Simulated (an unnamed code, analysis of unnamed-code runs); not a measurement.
## Li2MnF5 (C2/c): a line between two Mn sites for an added electron

The cell holds 64 atoms: 16 Li, 8 Mn and 40 F. Its edges and angles: a = 8.930 Å, b = 9.917 Å, c = 11.166 Å, α = 49.7°, β = 91.9°, γ = 72.5°. It derives from Li2MnF5 (space group C2/c). Nearest the centre at fractional (0.375, 0.375, 0.625): F26 at 1.11 Å, Mn24 at 1.83 Å, Mn18 at 1.85 Å, F33 at 2.11 Å, F38 at 2.28 Å, F57 at 2.30 Å, F62 at 2.45 Å, Li5 at 2.77 Å. The cell carries charge −1.

- method: plane-wave PAW DFT, PBEsol+U; relaxation of all atoms of a supercell at fixed charge in a uniform background; PAW set soft_1 (and 3 further levels or steps)
- program: the unnamed code and analysis of the unnamed code runs 0.2.0
- settings of one run: cutoff 420 eV, 1×1×1 k-mesh, smearing width 0.01 eV, sites (23, 17), host order ferromagnetic, high spin, PAW set soft 1, cell from the host's, relaxed in a run of its own, Hubbard terms Mn d U_eff 4.5 eV
- cost: 14 runs, 12 min in all on 4 threads of Arm Neoverse V1, shared host (the runs of this entry)
- notes: The cell carries charge −1 in a uniform background. The run is spin-polarised, with a total moment of 33.00 μB a cell (absolute 34.51). One k-point samples the zone, so gaps and level spacings can miss the band edges. A straight line need not be the lowest path, so the true barrier at this U can be lower, or higher if the ends can still break their symmetry. The magnetic order was assumed and need not be the ground state. The total moment is locked, so a carrier of the other spin direction was not tried. Limits: sampling at the zone centre alone can move energies of charged and open-shell states by tenths of an eV or more in cells of this size; the images are only 8.9 Å apart; gap and trapping depend on the U chosen (Mn d 4.5 eV).
- barrier forward: 0.18 eV
- barrier backward: 0.18 eV
- distance of the two sites without the carrier: 3.70 Å
- carrier at the midpoint: shared

On this line the electron must cross 0.18 eV to hop 3.70 Å; both ends have the same energy within 0.005 eV. At the midpoint the lowest state found shares the carrier between both sites, and no finished start kept it on one. That fits an adiabatic hop but does not prove it, since self-interaction left by this U favours sharing too.

[Hosts, paths, dates, database ids (printed as entryN), source tags and the programs' standing remarks are cut or masked in the printed files.]
